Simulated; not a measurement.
## Si2Ni (Fm-3m): mode 7 T2g against volume, fitted and tested on a withheld row

System: Si2Ni (Fm-3m), 2 Si and 1 Ni in the cell. From the study “Phonons of Si2Ni (Fm-3m) against volume”.

Method: DFT LDA, scalar-relativistic, plane waves, PAW; PAW set soft_1. Settings shared by all rows: cutoff 420 eV. These are harmonic frequencies at zero temperature: anharmonic shifts, linewidths and thermal expansion are left out. The runs are without spin polarisation, although Ni often carries a moment. The PAW files were made for PBE; the program adapts parts of them to the functional of the run, but their partial waves stay those of PBE, an approximation that was not tested in this session. Only the zone centre was solved, so an instability at another wavevector cannot show here.

Each mode is tracked from rest by its pattern, and modes that stay within 0.3 cm⁻¹ of each other stand once; shape and atoms are relaxed in each cell where symmetry leaves them free; all runs use 16×16×16 k points and Methfessel-Paxton smearing of 0.2 eV.

Results; the value marked ? is withheld:

| volume (Å³/atom) | mode 7 T2g (cm⁻¹) |
| --- | --- |
| 11.482 | 410.0 |
| 11.737 | 395.4 |
| 11.993 | 380.6 |
| 12.248 | 365.3 |
| 12.503 | 349.6 |
| 12.63 | 341.8 |
| 12.758 | 334.3 |
| 13.013 | ? |
| 13.268 | 306.8 |
| 13.524 | 295.0 |

**Question.** Choose a law, fit it, and give the withheld mode 7 T2g (volume = 13.013 Å³/atom).

**Law.** A mode obeys ln ω = const − γ ln V where its Grüneisen parameter γ is constant; over this range γ drifts, so a cubic in u = ln(V/12.63) is fitted. In symbols, ln ω = c0 + c1 u + c2 u² + c3 u³, with mode 7 T2g in cm⁻¹.

**Fit.** Least squares on 9 rows gives c0 = 5.8344, c1 = -2.183, c2 = -1.0373 and c3 = 20.0462.

| volume (Å³/atom) | ln ω | computed | fit | computed − fit |
| --- | --- | --- | --- | --- |
| 11.482 | 6.0162 | 410.0 | 409.80 | 0.20 |
| 11.737 | 5.9799 | 395.4 | 395.83 | -0.43 |
| 11.993 | 5.9417 | 380.6 | 380.63 | -0.03 |
| 12.248 | 5.9007 | 365.3 | 365.00 | 0.30 |
| 12.503 | 5.8568 | 349.6 | 349.44 | 0.16 |
| 12.63 | 5.8342 | 341.8 | 341.86 | -0.06 |
| 12.758 | 5.8120 | 334.3 | 334.39 | -0.09 |
| 13.268 | 5.7262 | 306.8 | 306.96 | -0.16 |
| 13.524 | 5.6870 | 295.0 | 294.91 | 0.09 |

At u = 0 the slope gives γ = −c1 = 2.18, and γ changes by −2 c2 = 2.07 per unit of ln V.

**Prediction.** At volume = 13.013 Å³/atom, the fit gives ln ω = 5.7688, so the law predicts 320.15 cm⁻¹. The computed value is 320.0 cm⁻¹, 0.15 below the prediction (under 0.1 % of it). The row lies between fitted rows, so this is an interpolation.

Measured cost of this study's runs, whether or not they are used above (LDA, Si2Ni, 3 atoms, cutoff 420 eV), all on 4 threads of AMD EPYC 9B45 (Zen 5), shared host:

| run | k-mesh | runs | wall time |
| --- | --- | --- | --- |
| cell relaxation | 14×14×14 | 1 | 2.3 s |
| cell relaxation | 16×16×16 | 1 | 2.2 s |
| DFPT phonons | 16×16×16 | 10 | 6.9 to 7.5 s each |
| SCF | 16×16×16 | 9 | 0.62 to 0.73 s each |

[Hosts, paths, dates, database ids (printed as entryN), source tags and the programs' standing remarks are cut or masked in the printed files.]
